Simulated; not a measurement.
## Mo_Al in AlN (F-43m), charge +1

Aim: the structure, spin and electronic states of Mo_Al in AlN (F-43m) with charge +1. The model is a cell of 54 host atoms with 1 Al taken out and 1 Mo put in.

Calculated with an electronic-structure code; plane-wave PAW DFT, r2SCAN; relaxation and single points of a defect supercell at fixed charge in a uniform background.

### Step 1. The starting structure

The cell holds 54 atoms: 26 Al, 27 N and 1 Mo. Cell: a = 9.269 Å, b = 9.269 Å, c = 9.269 Å, α = 60.0°, β = 60.0°, γ = 60.0°. It derives from AlN (space group F-43m). Nearest the centre at fractional (0.333, 0.667, 0.667): Mo35 at 0.00 Å, N34 at 1.89 Å, N30 at 1.89 Å, N18 at 1.89 Å, N36 at 1.89 Å, Al23 at 3.09 Å, Al31 at 3.09 Å, Al5 at 3.09 Å. The cell carries charge +1.

Structure file:

```xyz
54
Lattice="0.0000 6.5542 6.5542 6.5542 0.0000 6.5542 6.5542 6.5542 0.0000" Properties=species:S:1:pos:R:3 pbc="T T T"
Al    0.0000    0.0000    0.0000
N     1.0924    1.0924    1.0924
Al    2.1847    2.1847    0.0000
N     3.2771    3.2771    1.0924
Al    4.3695    4.3695    0.0000
N     5.4618    5.4618    1.0924
Al    2.1847    0.0000    2.1847
N     3.2771    1.0924    3.2771
Al    4.3695    2.1847    2.1847
N     5.4618    3.2771    3.2771
Al    6.5542    4.3695    2.1847
N     7.6466    5.4618    3.2771
Al    4.3695    0.0000    4.3695
N     5.4618    1.0924    5.4618
Al    6.5542    2.1847    4.3695
N     7.6466    3.2771    5.4618
Al    8.7389    4.3695    4.3695
N     9.8313    5.4618    5.4618
Al    0.0000    2.1847    2.1847
N     1.0924    3.2771    3.2771
Al    2.1847    4.3695    2.1847
N     3.2771    5.4618    3.2771
Al    4.3695    6.5542    2.1847
N     5.4618    7.6466    3.2771
Al    2.1847    2.1847    4.3695
N     3.2771    3.2771    5.4618
Al    4.3695    4.3695    4.3695
N     5.4618    5.4618    5.4618
Al    6.5542    6.5542    4.3695
N     7.6466    7.6466    5.4618
Al    4.3695    2.1847    6.5542
N     5.4618    3.2771    7.6466
Al    6.5542    4.3695    6.5542
N     7.6466    5.4618    7.6466
Mo    8.7389    6.5542    6.5542
N     9.8313    7.6466    7.6466
Al    0.0000    4.3695    4.3695
N     1.0924    5.4618    5.4618
Al    2.1847    6.5542    4.3695
N     3.2771    7.6466    5.4618
Al    4.3695    8.7389    4.3695
N     5.4618    9.8313    5.4618
Al    2.1847    4.3695    6.5542
N     3.2771    5.4618    7.6466
Al    4.3695    6.5542    6.5542
N     5.4618    7.6466    7.6466
Al    6.5542    8.7389    6.5542
N     7.6466    9.8313    7.6466
Al    4.3695    4.3695    8.7389
N     5.4618    5.4618    9.8313
Al    6.5542    6.5542    8.7389
N     7.6466    7.6466    9.8313
Al    8.7389    8.7389    8.7389
N     9.8313    9.8313    9.8313
```

Screening for the image-charge correction: ε∞ = 4.64, ε0 = 8.51, computed on the host (DFPT, PBEsol, on the r2SCAN cell), and a cell off the functional's own equilibrium shifts the ionic part.

The cell's shortest repeat is 9.3 Å.

Spin is on, and the cell's moment is fixed at 2 μB.

### Step 2. Geometry, r2SCAN

Random displacements of about 0.05 Å break the site symmetry at the start, so that the relaxation can reach a distorted minimum if there is one. Forces are taken at one point at (¼, ¼, ¼). The cell holds 1 electron fewer than the neutral one, with a uniform background that keeps it neutral on the whole. The moment is locked at 2 μB to get this spin state; other moments, where tried, are runs of their own.

qp1_M2.relax/input.yaml

```yaml
crystal:
  lattice:
    - [0.0, 6.55418986, 6.55418986]
    - [6.55418986, 0.0, 6.55418986]
    - [6.55418986, 6.55418986, 0.0]
  atoms:
    - { symbol: Al, position: [0.0, 0.0, 0.0] }
    - { symbol: "N", position: [0.08333333, 0.08333333, 0.08333333] }
    - { symbol: Al, position: [0.0, 0.0, 0.33333333] }
    - { symbol: "N", position: [0.08333333, 0.08333333, 0.41666667] }
    - { symbol: Al, position: [0.0, 0.0, 0.66666667] }
    - { symbol: "N", position: [0.08333333, 0.08333333, 0.75] }
    - { symbol: Al, position: [0.0, 0.33333333, 0.0] }
    - { symbol: "N", position: [0.08333333, 0.41666667, 0.08333333] }
    - { symbol: Al, position: [0.0, 0.33333333, 0.33333333] }
    - { symbol: "N", position: [0.08333333, 0.41666667, 0.41666667] }
    - { symbol: Al, position: [0.0, 0.33333333, 0.66666667] }
    - { symbol: "N", position: [0.08333333, 0.41666667, 0.75] }
    - { symbol: Al, position: [0.0, 0.66666667, 0.0] }
    - { symbol: "N", position: [0.08333333, 0.75, 0.08333333] }
    - { symbol: Al, position: [0.0, 0.66666667, 0.33333333] }
    - { symbol: "N", position: [0.08333333, 0.75, 0.41666667] }
    - { symbol: Al, position: [0.0, 0.66666667, 0.66666667] }
    - { symbol: "N", position: [0.08333333, 0.75, 0.75] }
    - { symbol: Al, position: [0.33333333, 0.0, 0.0] }
    - { symbol: "N", position: [0.41666667, 0.08333333, 0.08333333] }
    - { symbol: Al, position: [0.33333333, 0.0, 0.33333333] }
    - { symbol: "N", position: [0.41666667, 0.08333333, 0.41666667] }
    - { symbol: Al, position: [0.33333333, 0.0, 0.66666667] }
    - { symbol: "N", position: [0.41666667, 0.08333333, 0.75] }
    - { symbol: Al, position: [0.33333333, 0.33333333, 0.0] }
    - { symbol: "N", position: [0.41666667, 0.41666667, 0.08333333] }
    - { symbol: Al, position: [0.33333333, 0.33333333, 0.33333333] }
    - { symbol: "N", position: [0.41666667, 0.41666667, 0.41666667] }
    - { symbol: Al, position: [0.33333333, 0.33333333, 0.66666667] }
    - { symbol: "N", position: [0.41666667, 0.41666667, 0.75] }
    - { symbol: Al, position: [0.33333333, 0.66666667, 0.0] }
    - { symbol: "N", position: [0.41666667, 0.75, 0.08333333] }
    - { symbol: Al, position: [0.33333333, 0.66666667, 0.33333333] }
    - { symbol: "N", position: [0.41666667, 0.75, 0.41666667] }
    - { symbol: Mo, position: [0.33333333, 0.66666667, 0.66666667], spin: 2.0 }
    - { symbol: "N", position: [0.41666667, 0.75, 0.75] }
    - { symbol: Al, position: [0.66666667, 0.0, 0.0] }
    - { symbol: "N", position: [0.75, 0.08333333, 0.08333333] }
    - { symbol: Al, position: [0.66666667, 0.0, 0.33333333] }
    - { symbol: "N", position: [0.75, 0.08333333, 0.41666667] }
    - { symbol: Al, position: [0.66666667, 0.0, 0.66666667] }
    - { symbol: "N", position: [0.75, 0.08333333, 0.75] }
    - { symbol: Al, position: [0.66666667, 0.33333333, 0.0] }
    - { symbol: "N", position: [0.75, 0.41666667, 0.08333333] }
    - { symbol: Al, position: [0.66666667, 0.33333333, 0.33333333] }
    - { symbol: "N", position: [0.75, 0.41666667, 0.41666667] }
    - { symbol: Al, position: [0.66666667, 0.33333333, 0.66666667] }
    - { symbol: "N", position: [0.75, 0.41666667, 0.75] }
    - { symbol: Al, position: [0.66666667, 0.66666667, 0.0] }
    - { symbol: "N", position: [0.75, 0.75, 0.08333333] }
    - { symbol: Al, position: [0.66666667, 0.66666667, 0.33333333] }
    - { symbol: "N", position: [0.75, 0.75, 0.41666667] }
    - { symbol: Al, position: [0.66666667, 0.66666667, 0.66666667] }
    - { symbol: "N", position: [0.75, 0.75, 0.75] }
  host:
    repeats: [3, 3, 3]
    atoms:
      - { symbol: Al, position: [0.0, 0.0, 0.0] }
      - { symbol: "N", position: [0.25, 0.25, 0.25] }
total_charge: 1
basis:
  ecutwfc: 500
  xc_grid: 2
hamiltonian:
  xc: r2scan
  pseudopotentials: { kind: paw, paw: { folder: soft_1 } }
kpoints:
  mp_grid: { grid: [1, 1, 1], shift: [0.25, 0.25, 0.25] }
magnetization:
  spin_polarized: true
  initial_magnetization: 2
  spin_locking: { lock_magnetization: hard }
scf:
  occupations: { method: fixed }
  max_iter: 60
output:
  forces: true
  charged_corrections:
    epsilon: 4.64
    static_epsilon: 8.51
    defect_position: [0.333333, 0.666667, 0.666667]
relax:
  f_tol: 0.02
  max_steps: 80
  random_displacement: { amplitude: 0.05, seed: 8518 }
checkpoint:
  write: "../qp1_M2.relax.run"
  compress: false
  write_wavefunctions: true
  write_every: 100000
```

Started as:

```
$ dft run input.yaml --threads 4 --pin off --max-ram 7536MiB --backend cpu --events-out ev --progress --plain --runs-dir out
```

Numbers of over 12 decimals in the logs are rounded to 6 here.

The log of the run:

```text
[... repeated set-up lines and file paths are left out, and long positions are rounded to six places ...]
Warning: This run holds its total moment fixed (magnetization.spin_locking.lock_magnetization: hard) and mixes its density by anderson or broyden (scf.mixing.algorithm, typed or taken by auto). [...]
Engine: dft, aarch64-unknown-linux-gnu
Pseudopotentials: kind: paw
Pseudopotential: Al, paw, valence charge 3, recommended cutoff 500 eV (meta_gga), soft_1/Al.paw
Pseudopotential: N, paw, valence charge 5, recommended cutoff 500 eV (meta_gga), soft_1/N.paw
Pseudopotential: Mo, paw, valence charge 14, recommended cutoff 500 eV (meta_gga), soft_1/Mo.paw
Functional definition: r2SCAN
  parameter k0 = 0.174
  parameter k1 = 0.065
  parameter a1 = 4.9479
  exchange = r2scan_x(k0 = k0, k1 = k1, a1 = a1)
  correlation = r2scan_c
Crystal: 54 atoms, lattice volume = 563.102 Å³
Basis set: ecut = 500 eV, 14331 PW (Γ), exchange–correlation on 144×144×144 points (8 copies of the dense FFT grid, shifted against one another)
Bands: 168, of which v1, the nominal top of the filled ones, is band 113 counted from 1 (112 counted from 0)
Symmetry: 1 space group operations
k-points: 1
Non-local potential: Al, projectors of the file, l = 0: 2, l = 1: 2, l = 2: 1
Non-local potential: N, projectors of the file, l = 0: 2, l = 1: 2, l = 2: 1
Non-local potential: Mo, projectors of the file, l = 0: 3, l = 1: 2, l = 2: 2, l = 3: 1
PAW form: soft (Blöchl's): semilocal exchange-correlation on the pseudo side does not see the compensation charge
PAW frozen core: Al, regenerated for the run's functional (the file was generated under x = pbe(κ = 0.804, μ = 0.219515), c = pbe(β = 0.066725))
PAW frozen core: N, regenerated for the run's functional (the file was generated under x = pbe(κ = 0.804, μ = 0.219515), c = pbe(β = 0.066725))
PAW frozen core: Mo, regenerated for the run's functional (the file was generated under x = pbe(κ = 0.804, μ = 0.219515), c = pbe(β = 0.066725))
PAW one-centre angular grid: Al, 302 points (default); XC on 160 Gauss nodes
PAW one-centre angular grid: N, 302 points (default); XC on 160 Gauss nodes
PAW one-centre angular grid: Mo, 590 points (default); XC on 160 Gauss nodes
Initial density: superposition of atomic densities (chi_scale 0.1, normalization cell, long waves kept (reshape's long-wave potential 0.03 eV rms))
Starting moments: Σ|m| = 2 μB on 1 of 54 sites
Initial wavefunctions: pseudopotential atomic-orbital guess
Functional: x = r2scan, c = r2scan; τ floored in thin density (d = 2e-4 eV/Å³)
SCF iter   1: F=—  HF=-29527.864345 eV  |F-HF|=—  |Δ(HF+E_count)|=         —  Δρ=7.33e-2 (↑7.33e-2 ↓7.19e-2)  dr2=1.46e2  dr2_τ=4.02e0  dr2_m=5.25e-1  M=2.000 μB ∫|m|=2.104 μB  β_m=1.20  ethr=3.10e-3  ⟨swp⟩=5.0  Hψ=1078  notcnv=0  defer=100
preconditioner: auto → Resta (q_TF=auto, 2.343 Å⁻¹)  ε∞=3.4  [insulator: Δε(μ)=0.256 eV  Ē_g=15.033 eV  n_scr=112 (ndim 8)  ℏωp=23.1 eV  f_vac=0.000  ε∞_Penn≈3.4]
spin=Collinear: Resta preconditioning applied to the charge; magnetization (m = ρ↑ − ρ↓) channel mixes plain (no charge-response kernel on spin).
SCF iter   2: F=—  HF=-29499.097623 eV  |F-HF|=—  |Δ(HF+E_count)|=    2.88e1  Δρ=3.66e-2 (↑3.66e-2 ↓3.63e-2)  dr2=3.73e1  dr2_τ=3.70e-1  dr2_m=2.65e-2  M=2.000 μB ∫|m|=2.166 μB  β_m=1.20  ethr=3.10e-3  ⟨swp⟩=3.0  Hψ=593  notcnv=0  defer=105  κ⁻¹=1.0e0(r=1)
SCF iter   3: F=—  HF=-29494.579957 eV  |F-HF|=—  |Δ(HF+E_count)|=    4.52e0  Δρ=1.87e-2 (↑1.83e-2 ↓1.87e-2)  dr2=5.15e0  dr2_τ=4.99e-2  dr2_m=1.59e-2  M=2.000 μB ∫|m|=2.183 μB  β_m=1.20  ethr=3.10e-3  ⟨swp⟩=2.0  Hψ=524  notcnv=0  defer=103  κ⁻¹=6.4e-2(r=2)
SCF iter   4: F=—  HF=-29495.088479 eV  |F-HF|=—  |Δ(HF+E_count)|=   5.09e-1  Δρ=1.22e-2 (↑1.22e-2 ↓1.21e-2)  dr2=1.75e0  dr2_τ=2.49e-2  dr2_m=1.23e-3  M=2.000 μB ∫|m|=2.163 μB  β_m=1.20  ethr=2.28e-3  ⟨swp⟩=2.0  Hψ=364  notcnv=0  defer=101  κ⁻¹=8.7e-3(r=3)
SCF iter   5: F=—  HF=-29495.273773 eV  |F-HF|=—  |Δ(HF+E_count)|=   1.85e-1  Δρ=3.51e-3 (↑3.51e-3 ↓3.45e-3)  dr2=1.65e-1  dr2_τ=2.85e-3  dr2_m=5.47e-4  M=2.000 μB ∫|m|=2.152 μB  β_m=1.20  ethr=7.75e-4  ⟨swp⟩=2.0  Hψ=250  notcnv=0  defer=104  κ⁻¹=1.1e-3(r=4)
SCF iter   6: F=—  HF=-29495.291140 eV  |F-HF|=—  |Δ(HF+E_count)|=   1.74e-2  Δρ=1.07e-3 (↑9.19e-4 ↓1.07e-3)  dr2=1.32e-2  dr2_τ=2.75e-4  dr2_m=6.06e-4  M=2.000 μB ∫|m|=2.150 μB  β_m=1.20  ethr=7.31e-5  ⟨swp⟩=2.5  Hψ=413  notcnv=0  defer=106  κ⁻¹=4.1e-4(r=5)
SCF iter   7: F=—  HF=-29495.296035 eV  |F-HF|=—  |Δ(HF+E_count)|=   4.90e-3  Δρ=6.37e-4 (↑6.36e-4 ↓6.37e-4)  dr2=4.55e-3  dr2_τ=8.85e-5  dr2_m=3.33e-6  M=2.000 μB ∫|m|=2.150 μB  β_m=1.20  ethr=5.85e-6  ⟨swp⟩=2.0  Hψ=303  notcnv=0  defer=106  κ⁻¹=2.4e-5(r=6)
SCF iter   8: F=—  HF=-29495.296806 eV  |F-HF|=—  |Δ(HF+E_count)|=   7.71e-4  Δρ=3.02e-4 (↑3.02e-4 ↓3.02e-4)  dr2=1.10e-3  dr2_τ=2.07e-5  dr2_m=2.30e-6  M=2.000 μB ∫|m|=2.149 μB  β_m=1.20  ethr=2.01e-6  ⟨swp⟩=2.5  Hψ=467  notcnv=0  defer=106  κ⁻¹=5.0e-6(r=7)
SCF iter   9: F=—  HF=-29495.297209 eV  |F-HF|=—  |Δ(HF+E_count)|=   4.03e-4  Δρ=8.57e-5 (↑7.76e-5 ↓8.57e-5)  dr2=1.38e-4  dr2_τ=1.50e-6  dr2_m=1.15e-6  M=2.000 μB ∫|m|=2.149 μB  β_m=1.20  ethr=4.87e-7  ⟨swp⟩=2.0  Hψ=410  notcnv=0  defer=106  κ⁻¹=1.1e-6(r=8)
[...]
relax step   6: F+E_penalty+E_count = -29497.96149657 eV  Δ(F+E_penalty+E_count) = -9.274e-5 eV  max|allowed force component| = 5.554e-3 eV/Å  Δτ_max = 0.0013 Å  (6 SCF iters, accepted)
NSCF: frozen V_eff on 1 k-points
the band table was solved once a step of the walk had ended and its energy, with any forces and stress, was formed, with the checks that follow a solve (1939 applications of the Hamiltonian). They found nothing against the state; [...]
iter 1 solved again at ethr=2.85e-11 eV; its pass at ethr=3.10e-3 eV (dr2=6.45e-8 eV) is discarded
SCF iter   1: F=—  HF=-29497.961497 eV  |F-HF|=—  |Δ(HF+E_count)|=         —  Δρ=1.89e-6 (↑1.80e-6 ↓1.89e-6)  dr2=6.45e-8  dr2_τ=5.40e-10  dr2_m=3.64e-10  M=2.000 μB ∫|m|=2.178 μB  β_m=1.20  ethr=2.85e-11  ⟨swp⟩=1.0  Hψ=940  notcnv=0
SCF iter   2: F=-29497.961497 eV  HF=-29497.961497 eV  |F-HF|=2.80e-9  |Δ(HF+E_count)|=   5.78e-9  Δρ=1.34e-6 (↑1.33e-6 ↓1.34e-6)  dr2=3.58e-8  dr2_τ=2.58e-10  dr2_m=2.88e-11  M=2.000 μB ∫|m|=2.178 μB  ethr=2.85e-11  ⟨swp⟩=3.0  Hψ=687  notcnv=0
SCF 7 converged in 2 iterations: F = -29497.961497 eV  dr2 = 3.58e-8
NSCF: frozen V_eff on 1 k-points
the band table was solved once a step of the walk had ended and its energy, with any forces and stress, was formed, with the checks that follow a solve (1302 applications of the Hamiltonian). They found nothing against the state; [...]
SCF converged after 2 iterations
Stability not checked: this state was not tested for a lower state beside it, because the mixer in use, unlike msr1, does not test its closes by its own steps (another_mixer; see scf.mixing.algorithm and scf.lower_state_search)
Magnetization: 2.0000 μB (114.0000 up, 112.0000 down)
Absolute magnetization: 2.1828 μB (∫|ρ↑−ρ↓|, with the PAW one-centre terms)
Spin contamination: 0.0093 ħ² per cell (⟨S²⟩ above its minimum at these occupations)
Per-site moments (μB) at R_I (Å): [(3.7172640982167465e-5, 0.778753), (1.8742086430263064e-5, 0.777780), (3.7495913773714606e-5, 0.778715), [... 51 left out ...]
Free energy (F): -29497.961497 eV
Harris-Foulkes:  -29497.961497 eV  (|F-HF|=2.80e-9)
Internal energy: -29497.961497 eV  (E = F + TS)
E sigma→0 (E₀):  -29497.961497 eV
Fermi energy:    9.149009 (↑ 9.149009, ↓ 7.045933) eV
--- Per-component energies (eV) ---
  E_band       = 134.668014
  E_kinetic    = 4653.311637
  E_local      = -7407.704401  (includes V_loc(G=0)·N_el)
  E_nonlocal   = 1317.043400
  E_hartree    = 2796.723698
  E_xc         = -2725.383112
  E_vxc        = -3381.150732  (∫ρ·V_xc dr)
  E_paw        = -19088.957044  (= ΣΔE_a)
  E_vpaw       = -823.791613  (= ΣTr[D̂ρ^β])
  E_aug_tail   = -0.000162  (compensation charges beyond the density's cutoff)
  E_vtau       = 183.512221  (kinetic-family band-sum trace: ∫τ·v_τ [+ j·A + Jᵃ·Aᵃ] dr)
  E_ewald      = -9040.413251
  E_core_change = -2.582261  (= ΣΔE_core)
  E_smearing   = -0.000000  (= −TS)
  E_closure    = 0.000000  (closes the sum)
  E_deformation_potential = 17.554329  (in the stress; not in F)
  Σ components = -29497.961497   (vs F -29497.961497, Δ=0.00e0)
--- Forces (eV/Å), atoms counted from 1 ---
  atom   1  Al     0.00024261    -0.00064300     0.00073134
  atom   2  N     -0.00117947    -0.00062954    -0.00044479
  [... 2 atoms left out ...]
  atom   5  Al     0.00374488    -0.00009910     0.00064041
  [... 7 atoms left out ...]
  atom  13  Al     0.00233108     0.00075600     0.00027435
  [... 4 atoms left out ...]
  atom  18  N     -0.00121392     0.00100852     0.00026588
  [... 4 atoms left out ...]
  atom  23  Al     0.00135780     0.00236819    -0.00026295
  [... 6 atoms left out ...]
  atom  30  N      0.00169833    -0.00222050     0.00107082
  atom  31  Al    -0.00005009    -0.00168745    -0.00023888
  [... 2 atoms left out ...]
  atom  34  N      0.00026964    -0.00053904     0.00048636
  atom  35  Mo     0.00057361     0.00056975     0.00048745
  atom  36  N      0.00107639     0.00076069     0.00035411
  [... 16 atoms left out ...]
  atom  53  Al     0.00219170    -0.00073277     0.00023309
  [... 1 atom left out ...]
  max |Σ_I F_I| component: 1.31e-2 eV/Å
--- Charged-cell corrections in eV (Makov–Payne, q = +1.000 e, ε = 8.510) ---
  F (periodic)     = -29497.961497  (uncorrected; the corrections below are reported, never added to it)
  E_corr1          = +0.295917  (monopole, q²α_M/2εL)
  F Makov-Payne    = -29497.665580  (F + E_corr1; no measured alignment; for a localised charge, not one spread in a band: unchecked)
  no potential alignment in this run, which stands beside a crystal: run the host's input off dft write-host-input, and read the two finished runs by dft place-levels (neither reads a slab, a wire or a sheet, whose cell leaves a vacuum)
--- Band table (eV) ---
  k-point 0 ↑: bands = ["-54.6066", "-28.2077", "-28.1981", "-28.1980", [... 160 left out ...] "18.4019", "18.4880", "18.4882", "18.4989"]
  k-point 0 ↓: bands = ["-53.3116", "-26.7618", "-26.7616", "-26.7043", [... 160 left out ...] "18.4571", "18.5416", "18.5461", "18.5463"]
--- Relaxed structure (6 steps of the walk, 5 accepted, 0 SCFs on fresh bases) ---
  F+E_penalty+E_count = -29497.96149657 eV   max|allowed force component| = 5.554e-3 eV/Å
  atoms:
    - { symbol: Al, position: [-0.000802, -5.928497019442398e-5, 0.001037] }
    - { symbol: N, position: [0.083244, 0.083108, 0.084198] }
    [... 2 atoms left out ...]
    - { symbol: Al, position: [-0.003857, 0.005602, 0.666208] }
    [... 7 atoms left out ...]
    - { symbol: Al, position: [-0.003858, 0.665155, 0.006653] }
    [... 4 atoms left out ...]
    - { symbol: N, position: [0.070594, 0.754090, 0.755131] }
    [... 4 atoms left out ...]
    - { symbol: Al, position: [0.331920, 0.004291, 0.666191] }
    [... 6 atoms left out ...]
    - { symbol: N, position: [0.420895, 0.403780, 0.755142] }
    - { symbol: Al, position: [0.331927, 0.665122, 0.005374] }
    [... 2 atoms left out ...]
    - { symbol: N, position: [0.420862, 0.754060, 0.404892] }
    - { symbol: Mo, position: [0.331811, 0.665002, 0.666107] }
    - { symbol: N, position: [0.419621, 0.752810, 0.753892] }
    [... 16 atoms left out ...]
    - { symbol: Al, position: [0.671100, 0.665113, 0.666197] }
    [... 1 atom left out ...]
```

It took 1.9 min on 4 threads of Arm Neoverse V1, shared host; peak memory 1.9 GiB; 7.6 min of CPU time.

Relaxation path:

| step | energy less that of the first step (eV) | largest force component (eV/Å) |
| --- | --- | --- |
| 1 | 0.0000 | 2.7665 |
| 2 | -2.0888 | 1.0428 |
| 3 | -2.6612 | 0.0854 |
| 4 | -2.6595 | 0.0853 |
| 5 | -2.6642 | 0.0206 |
| 6 | -2.6643 | 0.0056 |

Relaxation step 4 was tried and not accepted.

The atoms that moved most (Å, from the sites as typed, ahead of the random displacement, the mean shift of all atoms taken out):

```
atom      dx      dy      dz  length
 N30  -0.052   0.059  -0.052   0.095
 N18   0.059  -0.052  -0.052   0.094
 N34  -0.052  -0.052   0.059   0.094
 N36   0.042   0.042   0.042   0.073
Al17  -0.012  -0.035  -0.035   0.051
Al33  -0.035  -0.035  -0.012   0.051
Al29  -0.035  -0.012  -0.035   0.051
Al47  -0.031   0.032   0.016   0.047
```

The largest force component ends at 0.0056 eV/Å, within the tolerance of 0.02 eV/Å. The energy fell by 2.66 eV, counted from the randomly displaced start.

Neighbours of Mo35 at the end:

| atom | distance (Å) |
| --- | --- |
| N34 | 1.977 |
| N18 | 1.977 |
| N30 | 1.977 |
| N36 | 1.993 |
| Al29 | 3.116 |
| Al17 | 3.117 |
| Al33 | 3.117 |
| Al13 | 3.134 |
| Al25 | 3.134 |
| Al47 | 3.134 |
| Al51 | 3.134 |
| Al5 | 3.134 |
| Al21 | 3.134 |
| Al23 | 3.146 |
| Al31 | 3.146 |
| Al53 | 3.146 |

(Part 1 of 2 ends here.)

[Logs are printed without paths, hosts, clocks, repeated set-up lines and the standing remarks that a program may print on its own settings, such as how far it seeks lower states.]

[Hosts, paths, dates, database ids (printed as entryN), source tags and the programs' standing remarks are cut or masked in the printed files.]

[A defect's name tells the site on which it was built; relaxed atoms can leave that site.]

[For some hosts the program warned that the k-mesh of the response run may be too coarse for force constants and the static dielectric constant; such warnings are not shown here.]
